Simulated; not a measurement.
# K2RbCoF6 (Fm-3m): how G0W0 depends on its starting point, part 2 of 2

How much of the starting functional survives in the G0W0 gap of K2RbCoF6 (Fm-3m)?

G0W0 on several functionals, plane waves, PAW. Known limits of the many-body steps: not at the basis limit; no spin polarisation; d states lean on the start; no spin-orbit coupling.

So far. Step 2 (G0W0 on PBE): The gap on the mesh goes from 1.57 eV to 4.96 eV, a correction of +3.39 eV. Between the two edge states, bare exchange in place of the xc potential would open the gap by 17.75 eV, and correlation takes back 14.36 eV.

In doubt: masses and optical values from hybrid runs of this build are listed as unsure, which bears on the screening that GW takes from such a start; one-shot GW on d or f shells is unsure, so the values of those runs are not to be relied on.

## Step 3: G0W0 on HSE06

One-shot GW remembers its start. Another functional's orbitals and levels show by how much.

This step: G0W0 on HSE06, plane waves, PAW; PAW set soft_1.

Input file input.yaml:

```yaml
crystal:
  lattice:
    - [0.0, 4.4773684629, 4.4773684629]
    - [4.4773684629, 0.0, 4.4773684629]
    - [4.4773684629, 4.4773684629, 0.0]
  atoms:
    - { symbol: K, position: [0.75, 0.75, 0.75] }
    - { symbol: K, position: [0.25, 0.25, 0.25] }
    - { symbol: Rb, position: [0.5, 0.5, 0.5] }
    - { symbol: Co, position: [0.0, 0.0, 0.0] }
    - { symbol: F, position: [0.791258, 0.208742, 0.208742] }
    - { symbol: F, position: [0.208742, 0.208742, 0.791258] }
    - { symbol: F, position: [0.208742, 0.791258, 0.791258] }
    - { symbol: F, position: [0.208742, 0.791258, 0.208742] }
    - { symbol: F, position: [0.791258, 0.208742, 0.791258] }
    - { symbol: F, position: [0.791258, 0.791258, 0.208742] }
kpoints:
  mp_grid: { grid: [4, 4, 4] }
hamiltonian:
  xc: hse06
  pseudopotentials: { kind: paw, paw: { folder: soft_1 } }
scf:
  occupations: { method: fixed }
gw:
  n_empty_bands: 984
  ecut_chi: 180.0
  qp_bands: [v3, c3]
  qp_kpoints: band_edges
  screening: { model: contour_deformation }
```

The run is started by

```bash
dft run input.yaml --threads 2 --pin off --max-ram 92160MiB --backend cuda --events-out ev --progress --plain --runs-dir out --devices 1 --max-vram 13GiB
```

Numbers of over 12 decimals in the logs are rounded to 6 here.

Output:

```text
GPUs: using 1 of 1 available (devices: 1).
[...]
davidson cushion auto → on  (no smearing: the cushion is to keep the highest requested band from converging to the state above it; pin scf.eigensolver.cushion to override)
[...]
GPU FFT provider: cuFFT
GPU libraries: cuBLAS 13.8.2, cuFFT 12.4.0, cuSOLVER 12.3.4
Crystal: 10 atoms, lattice volume = 179.514 Å³
Basis set: ecut = 420 eV, 3479 PW (Γ)
Bands: 53, of which v1, the nominal top of the filled ones, is band 43 counted from 1 (42 counted from 0)
Symmetry: 48 space group operations
[...]
k-points: 8 of 64
[...]
GPU buffer pool allocated for 91125 grid points (all kernels)
[...]
SCF iter   1: F=—  HF=-16349.296483 eV  |F-HF|=—  |Δ(HF+E_count)|=         —  Δρ=3.14e-1  dr2=1.39e2  ethr=1.00e-1  ⟨swp⟩=8.4  Hψ=1478  notcnv=0
[...]
SCF iter   9: F=-16326.826951 eV  HF=-16326.827013 eV  |F-HF|=6.19e-5  |Δ(HF+E_count)|=   5.00e-5  Δρ=2.48e-4  dr2=8.45e-5  ethr=3.78e-7  ⟨swp⟩=4.2  Hψ=1092  notcnv=0
SCF 1 stopped early in 9 iterations: F = -16326.826951 eV  dr2 = 8.45e-5
[...]
GPU FFT provider: cuFFT
GPU libraries: cuBLAS 13.8.2, cuFFT 12.4.0, cuSOLVER 12.3.4
[...]
GPU buffer pool allocated for 91125 grid points (all kernels)
[...]
Frozen-core exchange: fock
[...]
Internal energy: -16328.972453 eV  (E = F + TS)
E sigma→0 (E₀):  -16328.972453 eV
Fermi energy:    0.917859 eV
[...]
--- Band table (eV; the first three rows and the last of 8) ---
  k-point 0: bands = [... 39 lower, -0.3203, 0.8102, 0.8102, 0.8102, 6.3820, 6.3820, 7.9237, 11.0635, ... 1 higher]
  k-point 1: bands = [... 39 lower, -0.3519, 0.8302, 0.8432, 0.8432, 6.4582, 6.4582, 8.5065, 11.2108, ... 1 higher]
  k-point 2: bands = [... 39 lower, -0.3873, 0.8492, 0.8737, 0.8737, 6.5334, 6.5334, 9.7540, 9.9830, ... 1 higher]
  k-point 7: bands = [... 39 lower, -0.3991, 0.8525, 0.8525, 0.9178, 6.3346, 6.4867, 10.3611, 10.3611, ... 1 higher]
  guard bands above this table: 5 of the run's 53 bands. The solve was not asked for them (output.publish_guard_bands: true or output.eigenvalues: true publishes all)
[...]
0    41      0.8102   -41.2016     6.7822   -34.2254  0.7668     0.6158     0.6163  root
     0    42      0.8102   -41.2016     6.7822   -34.2254  0.7668     0.6158     0.6163  root
     0    43      0.8102   -41.2016     6.7822   -34.2254  0.7668     0.6158     0.6163  root
     0    44      6.3820   -22.6973    -6.1584   -30.6672  0.7745     8.2305     8.1934  root
     0    45      6.3820   -22.6973    -6.1584   -30.6672  0.7745     8.2305     8.1934  root
     0    46      7.9237    -4.4061    -2.8113    -8.0353  0.9035     8.7445     8.7416  root
     1    41      0.8302   -41.2140     6.7763   -34.2422  0.7671     0.6342     0.6347  root
     1    42      0.8432   -41.2344     6.7748   -34.2616  0.7672     0.6447     0.6452  root
[...]
7    43      0.9178   -41.3152     6.7600   -34.3505  0.7681     0.7126     0.7131  root
     7    44      6.3346   -22.3696    -6.1350   -30.2952  0.7766     8.1609     8.1252  root
     7    45      6.4867   -23.0414    -6.1529   -31.0130  0.7723     8.3435     8.3053  root
     7    46     10.3611    -5.5977    -2.7402    -9.4004  0.8928    11.4295    11.4235  root
[key lines of the parts left out:]
Free energy (F): -16328.972453 eV
```

Wall time 2.1 min (1 × NVIDIA H100 80GB HBM3 (shared by 6 runs) with 2 threads of AMD EPYC 7R13 (Zen 3), shared host); peak memory 3.7 GiB; 2.6 min of CPU time.

This step gave:

- bands summed: 1027
- RPA ε∞ on this mesh (eigenvalues): 1.880, 1.880, 1.880
- plane waves in the screening matrix: 941
- q-points in the mesh: 64
- G0W0 gap on the mesh: 7.385 eV
- k of the valence top: 0, -0.5, -0.5
- k of the conduction bottom: 0, -0.5, -0.5
- starting gap on the mesh: 5.397 eV
- Z at the valence top: 0.7681
- Z at the conduction bottom: 0.7775
- least direct G0W0 gap on the computed points: 7.385 eV

Against the run with 4×4×4 mesh, 984 empty bands, screening to 180 eV, PAW set soft_1 files on PBE, the gap moves by +2.42 eV, while the start moved by +3.83 eV.

## Step 4: G0W0 on PBE0

This step: G0W0 on PBE0, plane waves, PAW; PAW set soft_1.

Changes to input.yaml since step 3:

```diff
@@ -19,3 +19,3 @@
 hamiltonian:
-  xc: hse06
+  xc: pbe0
   pseudopotentials: { kind: paw, paw: { folder: soft_1 } }
```

Output:

```text
GPUs: using 1 of 1 available (devices: 1).
[...]
GPU FFT provider: cuFFT
GPU libraries: cuBLAS 13.8.2, cuFFT 12.4.0, cuSOLVER 12.3.4
Crystal: 10 atoms, lattice volume = 179.514 Å³
Basis set: ecut = 420 eV, 3479 PW (Γ)
Bands: 53, of which v1, the nominal top of the filled ones, is band 43 counted from 1 (42 counted from 0)
Symmetry: 48 space group operations
[...]
k-points: 8 of 64
[...]
1    41      0.4007   -41.1865     6.5842   -34.6167  0.7801     0.4151     0.4151  root
     1    42      0.4140   -41.2051     6.5825   -34.6343  0.7802     0.4257     0.4257  root
[...]
7    43      0.4898   -41.2825     6.5680   -34.7194  0.7810     0.4948     0.4948  root
     7    44      6.7166   -22.3437    -5.9560   -29.8609  0.7893     8.3007     8.2777  root
     7    45      6.8722   -23.0240    -5.9734   -30.5875  0.7852     8.4868     8.4622  root
     7    46     10.7410    -5.5884    -2.6484    -9.0101  0.8994    11.5170    11.5144  root
[key lines of the parts left out:]
Free energy (F): -16330.121051 eV
Fermi energy:    0.489892 eV
```

It took 2.5 min on 1 × NVIDIA H100 80GB HBM3 (shared by 6 runs) with 2 threads; peak memory 3.7 GiB; 3.2 min of CPU time.

Numbers from this step:

```yaml
bands_summed: 1027
rpa_eps_infinity_on_this_mesh_eigenvalues: 1.837, 1.837, 1.837
plane_waves_in_the_screening_matrix: 941
g0w0_gap_on_the_mesh: 7.754 eV
k_of_the_valence_top: 0, -0.5, -0.5
k_of_the_conduction_bottom: 0, -0.5, -0.5
starting_gap_on_the_mesh: 6.207 eV
least_direct_g0w0_gap_on_the_computed_points: 7.754 eV
```

Against the run with 4×4×4 mesh, 984 empty bands, screening to 180 eV, PAW set soft_1 files on HSE06, the gap moves by +0.37 eV, while the start moved by +0.81 eV.

## Step 5: Side by side

All on the 4×4×4 mesh with 984 empty bands and screening to 180 eV. Times are wall times on 1 × NVIDIA H100 80GB HBM3 (shared by 6 runs) with 2 threads of AMD EPYC 7R13 (Zen 3), shared host, good to a factor of about two.

```
start  starting gap (eV)  shift (eV)  G0W0 gap (eV)  RPA ε∞ (harmonic mean)  Z (valence, conduction)     time
  PBE               1.57       +3.39           4.96                    2.16               0.69, 0.72     49 s
HSE06               5.40       +1.99           7.38                    1.88               0.77, 0.78  2.1 min
 PBE0               6.21       +1.55           7.75                    1.84               0.78, 0.79  2.5 min
```

How the two edges are built up, in eV (the quasiparticle level is the starting level plus Σx plus Σc less Vxc):

```
  run               edge  start      Σx     Σc     Vxc     Z    QP
  PBE        valence top   3.88  -42.24   8.10  -33.04  0.69  2.77
  PBE  conduction bottom   5.44  -23.39  -6.26  -31.94  0.72  7.73
HSE06        valence top   0.92  -41.31   6.76  -34.35  0.77  0.71
HSE06  conduction bottom   6.32  -22.23  -6.12  -30.13  0.78  8.10
 PBE0        valence top   0.49  -41.28   6.57  -34.72  0.78  0.49
 PBE0  conduction bottom   6.70  -22.20  -5.94  -29.70  0.79  8.25
```

For a hybrid start, Vxc holds its share of exact exchange.

## Step 6: Summary of results

| Quantity | Value |
| --- | --- |
| G0W0@PBE | 4.96 eV (start 1.57 eV) |
| G0W0@HSE06 | 7.38 eV (start 5.40 eV) |
| G0W0@PBE0 | 7.75 eV (start 6.21 eV) |
| known limits | not at the basis limit; no spin polarisation; d states lean on the start; no spin-orbit coupling |

The starting gaps span 4.64 eV and the G0W0 gaps 2.79 eV. Between PBE and PBE0, 2.79 eV of the 4.64 eV survives, 60 %. PBE0 screens less than PBE (ε∞ 1.84 against 2.16). Of the 2.79 eV by which its G0W0 gap is higher, the correlation part gives +1.84 eV, and exchange with the one-particle terms, which follow the orbitals, +0.95 eV. The smallest correction, +1.55 eV, is on PBE0, the start nearest to reproducing itself. Bands and cutoff are finite, so the gap is not at the basis limit. The miss can reach some tenths of an eV and take either sign; the mesh is an error of its own. The runs have no spin polarisation. For a closed low-spin shell that is the natural state; where a d or f shell is open it is a constraint, and the gap is then not the crystal's own. With d states at the gap, one-shot GW leans hard on its start. The many-body steps are scalar-relativistic: spin-orbit coupling is not in them.

[Paths, hosts, dates, memory and timing lines, banners, echoed tables and standing remarks are left out of the program output.]

[Logs are printed without paths, hosts, clocks, repeated set-up lines and the standing remarks that a program may print on its own settings, such as how far it seeks lower states.]

[Runs of the session that timed out or met a known fault of the program may be left out.]

[Cells called generated may have been cut or substituted from an entry of the Crystallography Open Database or the Materials Project.]

[Hosts, paths, dates, database ids (printed as entryN), source tags and the programs' standing remarks are cut or masked in the printed files.]
